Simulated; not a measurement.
# Angle-resolved view of monolayer Zn2In2S5, part 2 of 2

Wanted: the bands by layer, the work function or ionisation potential, and valence spectra of monolayer Zn2In2S5.

DFT, r2SCAN, plane-wave PAW, default files, scalar-relativistic (the session's first sound run).

So far, work function, upper face (eV): step 3 (relaxing the atoms) 3.39.

**4. Layer-resolved bands, DOS and potential (continued)**

The DOS has structure finer than the step of the table below, so its rows give means over 1 eV, whole bins alone (the curve runs from -19.7 to 3.88 eV). Peaks (eV: height): total -17.3: 22.5, -14.9: 29.4, -8.3: 18.6, -5.6: 21.1; S 3p -4.5: 7.03, -2.0: 5.04, -1.5: 5.57, -0.1: 6.54; Zn 3d -8.3: 17.1, -5.6: 16.8; S 3s -15.1: 3.66, -13.2: 1.65, -12.1: 3.55, -11.6: 3.82; In 5p 1.3: 1.06, 1.9: 0.652, 2.5: 0.828, 3.4: 1.64.

* holds the states left over by the projection beside any projected weight of its own. The DOS by E, zero at the Fermi level; means over each step; 7 of 9 lines; values in states/eV/cell:

| E (eV) | total | S 3p | Zn 3d | S 3s | In 5p | In 5s | Zn 4s |
| --- | --- | --- | --- | --- | --- | --- | --- |
| -19 | 0 | 0 | 0 | 0 | 0 | 0 | 0 |
| -18 | 3.47 | 0.0310 | 8.6e-4 | 0.351 | 0.0555 | 0.0120 | 0.00474 |
| -17 | 6.54 | 0.0398 | 7.4e-4 | 0.0748 | 0.00624 | 0.00598 | 0.00322 |
| -16 | 1.44 | 0.0173 | 0.00304 | 0.570 | 0.0726 | 0.100 | 0.0366 |
| -15 | 12.5 | 0.0742 | 0.0360 | 2.38 | 0.392 | 0.0883 | 0.0894 |
| -14 | 1.06 | 0.0118 | 0.0162 | 0.701 | 0.151 | 0.101 | 0.0198 |
| -13 | 1.66 | 0.0201 | 0.0342 | 1.15 | 0.258 | 0.0267 | 0.0520 |
| -12 | 3.20 | 0.0282 | 0.0944 | 2.51 | 0.128 | 0.0276 | 0.201 |
| -11 | 0.152 | 6.8e-4 | 0.00821 | 0.138 | 4.2e-4 | 2.6e-5 | 0.00323 |
| -10 | 0 | 0 | 0 | 0 | 0 | 0 | 0 |
| -9 | 4.11 | 0.684 | 3.03 | 0.0320 | 0.0569 | 0.272 | 0.0174 |
| -8 | 7.88 | 0.938 | 6.20 | 0.136 | 0.0998 | 0.394 | 0.0758 |
| -7 | 1.45 | 0.889 | 0.126 | 0.0524 | 0.0865 | 0.0464 | 0.236 |
| -6 | 12.0 | 3.05 | 7.65 | 0.172 | 0.423 | 0.500 | 0.168 |
| -5 | 6.59 | 3.73 | 1.95 | 0.160 | 0.423 | 0.142 | 0.0830 |
| -4 | 5.10 | 3.98 | 0.291 | 0.0872 | 0.368 | 0.0593 | 0.214 |
| -3 | 3.81 | 2.99 | 0.153 | 0.0944 | 0.304 | 0.0441 | 0.146 |
| -2 | 4.08 | 3.58 | 0.123 | 0.0568 | 0.150 | 0.0173 | 0.0457 |
| -1 | 2.53 | 2.24 | 0.112 | 0.0296 | 0.0273 | 0.0217 | 0.0285 |
| 0 | 3.51 | 2.62 | 0.110 | 0.110 | 0.112 | 0.419 | 0.0252 |
| 1 | 2.30 | 0.656 | 0.00396 | 0.138 | 0.691 | 0.435 | 0.113 |
| 2 | 2.25 | 0.575 | 0.00429 | 0.0937 | 0.420 | 0.480 | 0.193 |
| 3 | 3.85 | 0.771 | 0.00608 | 0.164 | 0.933 | 0.464 | 0.430 |

Simulated valence spectra by photon energy, shown to 13 eV, since a deeper line would dwarf them at some energies; the 100 % can be that line's tail at the edge; this run's widths, added to any smearing of the DOS itself: Gaussian 0.15 eV, Lorentzian 0.2 eV plus 0.03 an eV of depth. Intensity against binding energy, zero at the Fermi level; values in % of the maximum within 13 eV:

| binding energy (eV) | 21.2 eV | 150 eV | 1253.6 eV | 1486.7 eV | 8047.8 eV |
| --- | --- | --- | --- | --- | --- |
| -1.0 | 1.26 | 0.252 | 0.668 | 0.733 | 1.46 |
| -0.5 | 2.32 | 0.361 | 0.995 | 1.09 | 2.32 |
| 0.0 | 17.7 | 1.65 | 5.40 | 6.02 | 14.9 |
| 0.5 | 15.5 | 1.60 | 5.00 | 5.56 | 14.1 |
| 1.0 | 17.7 | 1.80 | 5.22 | 5.74 | 11.2 |
| 1.5 | 40.6 | 3.73 | 10.2 | 11.2 | 20.8 |
| 2.0 | 37.0 | 3.53 | 9.53 | 10.5 | 21.6 |
| 2.5 | 30.1 | 3.20 | 7.94 | 8.77 | 20.6 |
| 3.0 | 37.6 | 4.40 | 10.0 | 11.1 | 27.5 |
| 3.5 | 44.5 | 5.90 | 11.6 | 12.6 | 29.5 |
| 4.0 | 58.6 | 8.26 | 14.4 | 15.5 | 32.9 |
| 4.5 | 98.1 | 14.0 | 22.0 | 23.7 | 46.6 |
| 5.0 | 75.1 | 14.1 | 24.4 | 26.0 | 44.5 |
| 5.5 | 81.5 | 30.6 | 65.1 | 67.9 | 80.7 |
| 6.0 | 73.5 | 27.0 | 57.4 | 60.1 | 84.4 |
| 6.5 | 38.4 | 10.7 | 19.8 | 21.2 | 47.9 |
| 7.0 | 26.3 | 9.05 | 13.5 | 14.3 | 30.4 |
| 7.5 | 23.7 | 14.3 | 17.4 | 18.1 | 33.5 |
| 8.0 | 54.8 | 54.5 | 56.5 | 57.0 | 64.8 |
| 8.5 | 83.3 | 93.8 | 94.2 | 94.3 | 84.3 |
| 9.0 | 27.8 | 26.8 | 28.6 | 29.0 | 34.3 |
| 9.5 | 7.74 | 7.37 | 9.19 | 9.52 | 13.5 |
| 10.0 | 3.79 | 3.51 | 5.67 | 6.05 | 11.1 |
| 10.5 | 2.34 | 2.17 | 4.94 | 5.45 | 13.2 |
| 11.0 | 1.62 | 1.64 | 5.85 | 6.71 | 22.2 |
| 11.5 | - | 1.82 | 11.3 | 13.5 | 63.3 |
| 12.0 | - | 2.12 | 17.4 | 20.9 | 95.9 |
| 12.5 | - | 1.97 | 17.0 | 20.2 | 81.1 |

Maxima picked by a test of local sharpness, so broad peaks and shoulders can be missing; peaks within 0.45 eV of a curve's cut are left out. Valence peaks, by row:

| photon energy (eV) | binding energy (eV) | height (% of the maximum within 13 eV) | main shell | its share (%) |
| --- | --- | --- | --- | --- |
| 21.2 | 8.4 | 86.12 | Zn 3d | 74.01 |
| 21.2 | 5.65 | 85.75 | S 3p | 62.07 |
| 21.2 | 4.55 | 100 | S 3p | 94.08 |
| 21.2 | 2.9 | 38.48 | S 3p | 93.7 |
| 21.2 | 1.95 | 37.37 | S 3p | 95.94 |
| 21.2 | 1.55 | 41.59 | S 3p | 96.88 |
| 21.2 | 0.15 | 27.24 | S 3p | 96.18 |
| 150 | 17.4 | 13.08 | In 4d | 93.03 |
| 150 | 15 | 8.768 | In 4d | 53.22 |
| 150 | 8.35 | 100 | Zn 3d | 97.33 |
| 150 | 5.65 | 34.44 | Zn 3d | 82.66 |
| 150 | 4.6 | 14.44 | S 3p | 68.7 |
| 1254 | 17.4 | 215.6 | In 4d | 98.68 |
| 1254 | 15 | 182 | In 4d | 91.4 |
| 1254 | 12.2 | 19.02 | S 3s | 47.74 |
| 1254 | 8.35 | 100 | Zn 3d | 93.53 |
| 1254 | 5.65 | 74.13 | Zn 3d | 84.7 |
| 1254 | 2.9 | 10.17 | S 3p | 59.66 |
| 1254 | 1.55 | 10.4 | S 3p | 70.65 |
| 1254 | 0.2 | 8.079 | S 3p | 67.66 |
| 1487 | 17.4 | 241.6 | In 4d | 98.59 |
| 1487 | 15 | 211.1 | In 4d | 91.05 |
| 1487 | 12.2 | 22.79 | S 3s | 50.04 |
| 1487 | 8.35 | 100 | Zn 3d | 92.53 |
| 1487 | 5.65 | 77.19 | Zn 3d | 83.43 |
| 1487 | 4.6 | 24.24 | S 3p | 53.64 |
| 1487 | 2.9 | 11.22 | S 3p | 58.73 |
| 1487 | 1.55 | 11.42 | S 3p | 70.33 |
| 1487 | 0.2 | 9.002 | S 3p | 67.28 |
| 8048 | 17.4 | 377.1 | In 4d | 95.56 |
| 8048 | 15 | 454.8 | In 4d | 78.37 |
| 8048 | 12.15 | 100 | S 3s | 73.71 |
| 8048 | 8.4 | 85.93 | Zn 3d | 57.06 |
| 8048 | 5.75 | 91.59 | Zn 3d | 45.83 |
| 8048 | 4.55 | 47.15 | S 3p | 34.27 |
| 8048 | 3.65 | 30.34 | S 3p | 32.21 |
| 8048 | 2.95 | 27.9 | S 3p | 33.06 |
| 8048 | 2 | 21.82 | S 3p | 47.8 |
| 8048 | 1.55 | 21.29 | S 3p | 56 |
| 8048 | 0.2 | 21.85 | S 3p | 44.67 |

From the Fermi level. The planar mean, electrostatic potential by z:

| z (Å) | planar mean, electrostatic potential (eV) |
| --- | --- |
| 0 | 5.02 |
| 1 | 6.39 |
| 2 | 7.24 |
| 3 | 7.24 |
| 4 | 7.24 |
| 5 | 7.23 |
| 6 | 6.98 |
| 7 | 1.60 |
| 8 | -9.54 |
| 9 | 3.15 |
| 10 | 2.47 |
| 11 | -5.51 |
| 12 | -7.90 |
| 13 | -3.39 |
| 14 | -1.91 |
| 15 | -0.0530 |
| 16 | -8.77 |
| 17 | -5.30 |
| 18 | -0.333 |
| 19 | -10.1 |
| 20 | -9.39 |
| 21 | -0.459 |
| 22 | 3.29 |
| 23 | 3.46 |
| 24 | 3.47 |
| 25 | 3.47 |
| 26 | 3.47 |
| 27 | 4.42 |

The intensity has structure finer than the step of the table below, so its rows give means over 1 eV, whole bins alone (the curve runs from -19.7 to 1.38 eV). Peaks (eV: height): S K-beta -4.5: 99.8, -1.7: 84.1; S K-beta, E along x -4.2: 93.6, -1.5: 96.2; S K-beta, E along y -4.2: 93.6, -1.5: 96.2; S K-beta, E along z -4.6: 120, -0.2: 110; S L2,3 -15.1: 98.1, -12.0: 99.9.

Shapes are the site's partial DOS without matrix elements, which overweights lines from ligand s bands. The intensity by emission energy less the core level's binding energy, zero at the Fermi level; means over each step; values in % of the unpolarised maximum:

| emission energy less the core level's binding energy (eV) | S K-beta | S K-beta, E along x | S K-beta, E along y | S K-beta, E along z | S L2,3 | Zn L-alpha |
| --- | --- | --- | --- | --- | --- | --- |
| -19 | 0.498 | 0.461 | 0.461 | 0.571 | 2.77 | 0.352 |
| -18 | 1.01 | 0.887 | 0.887 | 1.26 | 13.4 | 0.436 |
| -17 | 1.17 | 1.14 | 1.14 | 1.22 | 11.9 | 0.553 |
| -16 | 1.22 | 1.20 | 1.20 | 1.27 | 35.9 | 0.786 |
| -15 | 1.68 | 1.71 | 1.71 | 1.63 | 84.2 | 1.16 |
| -14 | 1.35 | 1.32 | 1.32 | 1.42 | 47.7 | 1.45 |
| -13 | 1.56 | 1.41 | 1.41 | 1.85 | 58.8 | 2.08 |
| -12 | 1.91 | 1.76 | 1.76 | 2.22 | 90.7 | 3.21 |
| -11 | 2.37 | 2.33 | 2.33 | 2.44 | 23.4 | 4.71 |
| -10 | 4.41 | 4.43 | 4.43 | 4.38 | 3.92 | 10.9 |
| -9 | 15.4 | 15.6 | 15.6 | 15.0 | 3.55 | 51.0 |
| -8 | 24.0 | 23.9 | 23.9 | 24.2 | 6.54 | 68.7 |
| -7 | 32.3 | 34.1 | 34.1 | 28.6 | 4.21 | 30.1 |
| -6 | 61.5 | 60.4 | 60.4 | 63.6 | 8.27 | 78.6 |
| -5 | 83.0 | 77.6 | 77.6 | 93.8 | 7.84 | 47.5 |
| -4 | 87.4 | 89.9 | 89.9 | 82.4 | 4.80 | 12.9 |
| -3 | 72.9 | 78.2 | 78.2 | 62.1 | 4.71 | 6.36 |
| -2 | 78.5 | 87.0 | 87.0 | 61.4 | 3.14 | 4.21 |
| -1 | 60.6 | 66.9 | 66.9 | 47.6 | 1.81 | 3.30 |
| 0 | 40.8 | 22.0 | 22.0 | 76.7 | 2.12 | 2.27 |

Shapes are the site's partial DOS without matrix elements, which overweights lines from ligand s bands. Emission peaks, by row:

| line | energy (eV) | height (%) |
| --- | --- | --- |
| S K-beta | -8.35 | 24.36 |
| S K-beta | -4.5 | 100 |
| S K-beta | -1.7 | 84.2 |
| S K-beta | -0.25 | 56.82 |
| S K-beta, E along x | -8.35 | 25.07 |
| S K-beta, E along x | -4.25 | 93.67 |
| S K-beta, E along x | -1.55 | 96.42 |
| S K-beta, E along y | -8.35 | 25.07 |
| S K-beta, E along y | -4.25 | 93.67 |
| S K-beta, E along y | -1.55 | 96.42 |
| S K-beta, E along z | -7.75 | 25.84 |
| S K-beta, E along z | -5.65 | 73.73 |
| S K-beta, E along z | -4.6 | 120.3 |
| S K-beta, E along z | -2.9 | 64.44 |
| S K-beta, E along z | -1.9 | 66.18 |
| S K-beta, E along z | -0.2 | 110.5 |
| S L2,3 | -17.75 | 18.65 |
| S L2,3 | -15.1 | 98.42 |
| S L2,3 | -13.25 | 60.72 |
| S L2,3 | -12.05 | 100 |
| S L2,3 | -7.85 | 7.322 |
| S L2,3 | -4.6 | 8.133 |
| S L2,3 | -2.9 | 5.586 |
| Zn L-alpha | -8.4 | 94.71 |
| Zn L-alpha | -5.7 | 100 |

The broadened DOS, unweighted empty DOS by E, zero at the Fermi level; read off at these points:

E (eV), broadened DOS, unweighted empty DOS (states/eV/cell) and a bar:
```
    -0.93       0.00 
    -0.82       0.00 
    -0.72       0.00 
    -0.62       0.00 
    -0.42       0.06 
    -0.33       0.15 #
    -0.23       0.34 ###
    -0.12       0.64 #####
    -0.03       1.03 ########
     0.07       1.46 ###########
     0.17       1.88 ##############
     0.28       2.24 #################
     0.47       2.65 ####################
     0.57       2.72 #####################
     0.68       2.70 ####################
     0.78       2.58 ####################
     0.88       2.39 ##################
     0.97       2.20 #################
     1.07       2.05 ################
     1.27       1.92 ###############
     1.38       1.85 ##############
     1.48       1.75 #############
     1.57       1.68 #############
     1.68       1.65 #############
     1.77       1.69 #############
     1.88       1.77 #############
     2.08       2.11 ################
     2.17       2.49 ###################
     2.27       2.98 #######################
     2.38       3.47 ##########################
     2.48       3.77 #############################
     2.58       3.83 #############################
     2.67       3.72 ############################
     2.77       3.60 ###########################
     2.98       3.68 ############################
     3.08       3.84 #############################
     3.17       3.96 ##############################
     3.27       3.96 ##############################
```

The spectra weight each projected shell by its atomic cross section (Dirac–Hartree–Slater) and angular factor, for unpolarised light with the analyser at 45° from the beam. Broadening, on top of any smearing of the DOS itself: a Gaussian of 0.15 eV and a Lorentzian of 0.2 eV plus 0.03 times the binding energy (full widths), Fermi edge at 77 K. Each atom is damped by exp[−depth/(λ cos θ)], θ = 30° from the normal, λ from the universal curve. Curves are cut 10 eV under the photon energy, above any shell that the free atom's threshold puts out of reach, or at the lower edge of the window: 11.2 eV at 21.2 eV, 19.8 eV at 150 eV, 19.8 eV at 1253.6 eV, 19.8 eV at 1486.7 eV and 19.8 eV at 8047.8 eV. A star in tables and legends marks shells that hold the states left over by the projection (0.6 % of the filled ones), a stand-in for orbitals that the files don't project on. Dipole terms alone, which is rough above 3 keV; no background, satellites or final-state effects.

Share of each shell in the spectrum's area (%), by photon energy:

| shell | 21.2 eV | 150 eV | 1253.6 eV | 1486.7 eV | 8047.8 eV |
| --- | --- | --- | --- | --- | --- |
| S 3s | 0.0 | 4.8 | 6.6 | 7.3 | 21.5 |
| S 3p | 74.4 | 15.3 | 6.3 | 6.1 | 4.3 |
| In 5s | 0.1 | 0.3 | 0.8 | 0.9 | 6.3 |
| In 5p | 2.4 | 0.2 | 0.6 | 0.7 | 2.8 |
| In 4d | 0.0 | 11.0 | 63.4 | 64.7 | 56.3 |
| Zn 4s | 0.0 | 0.1 | 0.4 | 0.4 | 2.5 |
| Zn 3d | 22.9 | 68.2 | 21.9 | 19.8 | 6.1 |

Regions along c: top from 17.8 to 23.9 Å, middle from 12.7 to 14.8 Å, bottom from 3.5 to 9.6 Å.

States with weight above 0.08 nearest the zero at K of the zone, within the window kept, -8.0 to 4.2 eV (levels that the program groups as degenerate share a row):

| E (eV) | weight, total | weight, top | weight, middle | weight, bottom |
| --- | --- | --- | --- | --- |
| -3.43 | 1.00 | 0.01 | 0.44 | 0.40 |
| -3.41 | 1.00 | 0.01 | 0.51 | 0.02 |
| -2.84 | 1.00 | 0.01 | 0.12 | 0.65 |
| -2.21 | 1.00 | 0.01 | 0.16 | 0.35 |
| -1.57 | 1.00 | 0.01 | 0.25 | 0.22 |
| -0.09 | 1.00 | 0.00 | 0.01 | 0.96 |
| 0.96 | 1.00 | 0.73 | 0.02 | 0.00 |
| 1.17 | 1.00 | 0.74 | 0.03 | 0.00 |
| 2.75 | 1.00 | 0.10 | 0.31 | 0.03 |
| 2.77 | 1.00 | 0.45 | 0.08 | 0.00 |

States with weight above 0.08 nearest the zero at Γ of the zone, within the window kept, -8.0 to 4.2 eV (levels that the program groups as degenerate share a row):

| E (eV) | weight, total | weight, top | weight, middle | weight, bottom |
| --- | --- | --- | --- | --- |
| -3.26 | 2.00 | 0.17 | 0.04 | 0.00 |
| -2.86 | 1.00 | 0.11 | 0.20 | 0.27 |
| -1.59 | 2.00 | 0.00 | 1.27 | 0.01 |
| -1.27 | 2.00 | 0.00 | 0.49 | 0.04 |
| -0.91 | 1.00 | 0.44 | 0.03 | 0.34 |
| -0.48 | 1.00 | 0.38 | 0.06 | 0.35 |
| 0.31 | 2.00 | 0.00 | 0.00 | 1.98 |
| 0.94 | 1.00 | 0.20 | 0.04 | 0.03 |
| 2.36 | 1.00 | 0.02 | 0.24 | 0.11 |
| 3.06 | 1.00 | 0.60 | 0.03 | 0.00 |

States with weight above 0.08 nearest the zero at M of the zone, within the window kept, -8.0 to 4.2 eV (levels that the program groups as degenerate share a row):

| E (eV) | weight, total | weight, top | weight, middle | weight, bottom |
| --- | --- | --- | --- | --- |
| -2.99 | 1.00 | 0.00 | 0.36 | 0.01 |
| -1.97 | 1.00 | 0.01 | 0.15 | 0.27 |
| -1.41 | 1.00 | 0.00 | 0.38 | 0.30 |
| -0.99 | 1.00 | 0.00 | 0.12 | 0.70 |
| -0.15 | 1.00 | 0.01 | 0.01 | 0.90 |
| 0.13 | 1.00 | 0.79 | 0.02 | 0.01 |
| 0.61 | 1.00 | 0.68 | 0.04 | 0.01 |
| 1.77 | 1.00 | 0.11 | 0.24 | 0.03 |
| 2.28 | 1.00 | 0.13 | 0.11 | 0.01 |
| 3.12 | 1.00 | 0.40 | 0.11 | 0.02 |

The largest force component on a free atom is 0.074 eV/Å. The relaxation held a dispersion term that this run leaves out, so the two needn't agree; the term doesn't enter the levels. The work function differs by 0.08 eV from that of the relaxation's coarser mesh, a measure of the mesh error. At the Fermi level the DOS is 3.82 states/eV a cell, and on the broadened curves S 3p holds 82 % of the total there.

**5. With spin–orbit coupling**

This step: DFT, r2SCAN, plane-wave PAW, default files, with spin-orbit coupling.

Spin–orbit coupling splits and shifts levels of heavy atoms, so the bands are solved again with spinors.

Input file input.yaml:

```yaml
crystal:
  lattice:
    - [3.8500000002, 0.0, 0.0]
    - [-1.9250000001, 3.3341978048, 0.0]
    - [0.0, 0.0, 27.4312066666]
  atoms:
    - { symbol: S, position: [0.0, 0.0, 0.7385726715] }
    - { symbol: In, position: [0.3333333333, 0.6666666667, 0.6973243116] }
    - { symbol: S, position: [0.3333333333, 0.6666666667, 0.6081096742] }
    - { symbol: Zn, position: [0.0, 0.0, 0.5743150377] }
    - { symbol: S, position: [0.0, 0.0, 0.4945837192] }
    - { symbol: In, position: [0.6666666667, 0.3333333333, 0.438029567] }
    - { symbol: S, position: [0.3333333333, 0.6666666667, 0.3923994284] }
    - { symbol: Zn, position: [0.3333333333, 0.6666666667, 0.2964751017] }
    - { symbol: S, position: [0.6666666667, 0.3333333333, 0.2793071587] }
kpoints:
  mp_grid: { grid: [12, 12, 1] }
  band_path:
    path:
      - [0.3333333333333, 0.3333333333333, 0.0]
      - [0.0, 0.0, 0.0]
      - [0.5, 0.0, 0.0]
      - [0.3333333333333, 0.3333333333333, 0.0]
    npoints: 20
scf:
  occupations: { method: fermi_dirac, width: 0.02 }
  n_extra_bands: 18
hamiltonian:
  xc: r2scan
  pseudopotentials: { kind: paw_fr }
output:
  forces: true
  write_potential: true
  volumetric_format: []
  fatbands: true
efield:
  axis: 3
  dipole_correction: true
magnetization:
  noncollinear: true
  spin_orbit: true
```

Run with:

```
dft run input.yaml --threads 4 --pin off --max-ram 8192MiB --backend cpu --events-out ev --progress --plain --runs-dir out
```

Elapsed: 10 min, on 4 threads of Arm Neoverse V2, shared host; peak memory 4.6 GiB; 40 min of CPU time.

This step gave:

```
free energy               : -22385.4342 eV
energy at zero smearing   : -22385.4329 eV
smearing term TS          : 0.002561 eV
Fermi energy              : 1.681 eV
work function, upper face : 3.466 eV
work function, lower face : 7.236 eV
```

Electronic bands along the path, in eV, zero at the Fermi level; # counts the bands kept:

| point | #17 | #18 | #19 | #20 | #21 | #22 | #23 | #24 |
| --- | --- | --- | --- | --- | --- | --- | --- | --- |
| K | -1.58 | -1.57 | -0.09 | -0.08 | 0.95 | 0.97 | 1.14 | 1.21 |
| halfway | -0.94 | -0.92 | -0.20 | -0.19 | 0.62 | 0.64 | 1.80 | 1.85 |
| Γ | -0.48 | -0.48 | 0.30 | 0.30 | 0.32 | 0.32 | 0.93 | 0.93 |
| halfway | -0.43 | -0.42 | -0.29 | -0.28 | 0.33 | 0.35 | 1.40 | 1.43 |
| M | -0.99 | -0.99 | -0.15 | -0.15 | 0.13 | 0.13 | 0.61 | 0.61 |
| halfway | -1.60 | -1.60 | -0.10 | -0.10 | 0.62 | 0.64 | 1.12 | 1.14 |
| K | -1.58 | -1.57 | -0.09 | -0.08 | 0.95 | 0.97 | 1.14 | 1.21 |

Side by side:

| quantity | this run | base run | difference |
| --- | --- | --- | --- |
| work function, upper face (eV) | 3.466 | 3.4683 | -0.00230 |
| work function, lower face (eV) | 7.2355 | 7.2368 | -0.00130 |

Of the bands kept, 2 cross the Fermi level on this path (spinor bands, one electron each).

**6. Outcome**

```json
{"work function": "3.47 eV (other face 7.24 eV)"}
```

**Reading.** The Fermi level of monolayer Zn2In2S5 lies 3.47 eV (other face 7.24 eV) below the vacuum. At 21.2 eV the valence spectrum has its highest listed peaks within 10.8 eV at 1.6 eV (S 3p), 2.9 eV (S 3p), 4.5 eV (S 3p), 5.7 eV (S 3p) and 8.4 eV (Zn 3d). At 1486.7 eV the valence spectrum has its highest listed peaks within 13 eV at 5.7 eV (Zn 3d) and 8.3 eV (Zn 3d), and the deeper In 4d line at 17.4 eV is higher still (without the spin–orbit splitting that a measurement shows). The shell named is the one with most of the intensity, cross sections included, not always the one with most states there. In the main run, from 1486.7 eV towards hard X-rays the S 3s share grows by 14 points, as its cross section falls more slowly with photon energy than those of the shells it gains on. With spin-orbit coupling on, the work function stays within 0.02 eV. The in-plane lattice is the parent's, not this functional's own. Semilocal functionals put filled localised shells such as In 4d too near the top of the filled states. Small or evenly spaced maxima in the DOS and spectra can be ripples of the k-mesh.

[Logs are printed without paths, hosts, clocks, repeated set-up lines and the standing remarks that a program may print on its own settings, such as how far it seeks lower states.]

[Hosts, paths, dates, database ids (printed as entryN), source tags and the programs' standing remarks are cut or masked in the printed files.]

[Maps of the electrostatic potential energy from the program leave out the sawtooth potential of an applied field or a dipole correction, so their vacuum need not be flat; work functions include it.]
